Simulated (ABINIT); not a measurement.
Two runs on CdTe (F-43m).

The database entry behind the starting cell differs from later determinations by our own check (an axis about 1.1 % short against later determinations), so it need not match the best structure at ambient conditions.

The structure is cubic, space group F-43m (No. 216). The conventional cell has a = 6.410 Å, b = 6.410 Å, c = 6.410 Å, α = 90.00°, β = 90.00°, γ = 90.00°. Nearest to Cd lie 4 Te at 2.78 Å. Te has 4 Cd at 2.78 Å nearest. Farther neighbours and most contacts between anions are not listed.

```xyz
2
Lattice="0.0000 3.2050 3.2050 3.2050 0.0000 3.2050 3.2050 3.2050 0.0000" Properties=species:S:1:pos:R:3 pbc="T T T"
Cd    0.0000    0.0000    0.0000
Te    1.6025    1.6025    1.6025
```

The cell and positions come from the Crystallography Open Database and are kept as given unless a step says otherwise. Spin-orbit coupling is left out unless a run names it.

The first (ABINIT, G0W0 on PBE, norm-conserving files, 4×4×4 mesh, 94 bands, screening to 108.8 eV, Godby-Needs plasmon pole) moved the gap on the mesh from 0.87 eV to 1.99 eV.

Q: What gap does the second give (ABINIT, QSGW on PBE, norm-conserving files, 4×4×4 mesh, 94 bands, screening to 108.8 eV, Godby-Needs plasmon pole, carried to self-consistency)?

2.39 eV, that is +0.40 eV from the first. Updating levels and orbitals weakens the screening, and without vertex terms the gap overshoots.

The 4×4×4 mesh is coarse for this cell, which bears on the long-range parts of exchange and screening.

The norm-conserving file of at least one element keeps a d shell over frozen s and p shells of the same row. Exchange with those shells is missing from the self-energy, an error of 0.3 to 0.9 eV in cases checked, whose sign depends on which edge lies on those atoms.

Wall times in the study that this comes from, which may hold more runs than are used here (ABINIT, PBE, CdTe, 2 atoms, cutoff 47 Ha), all on 4 MPI ranks of Arm Neoverse V1, shared host:

| run | k-mesh | bands | screening cutoff | frequencies | runs | wall time |
| --- | --- | --- | --- | --- | --- | --- |
| SCF | 6×6×6 | – | – | – | 1 | 37 s |
| states at fixed density | 4×4×4 | 102 | – | – | 1 | 55 s |
| screening | 4×4×4 | 94 | 4 Ha | plasmon pole | 1 | 55 s |
| G0W0 self-energy | 4×4×4 | 94 | 4 Ha | plasmon pole | 1 | 6.2 s |
| QSGW self-energy, one cycle | 4×4×4 | 94 | 4 Ha | plasmon pole | 5 | 5.4 min each |
| screening, one cycle | 4×4×4 | 94 | 4 Ha | plasmon pole | 8 | 11 to 46 s each |

Each time is that of one step. Some steps read the files of earlier runs, which need not all be listed here.

[Paths, hosts, dates, memory and timing lines, banners, echoed tables and standing remarks are left out of the program output.]

[Logs are printed without paths, hosts, clocks, repeated set-up lines and the standing remarks that a program may print on its own settings, such as how far it seeks lower states.]

[Runs of the session that timed out or met a known fault of the program may be left out.]

[Hosts, paths, dates, database ids (printed as entryN), source tags and the programs' standing remarks are cut or masked in the printed files.]

[G0W0 gaps are taken among the corrected bands and points alone; a level outside them can change the order at an edge.]

[Where the unnamed code stands beside ABINIT at settings called matched, ABINIT's density can come from a denser mesh and the files from another edition; pairs whose starting gaps differed by over 0.03 eV were left out, so agreement reads better than it is.]
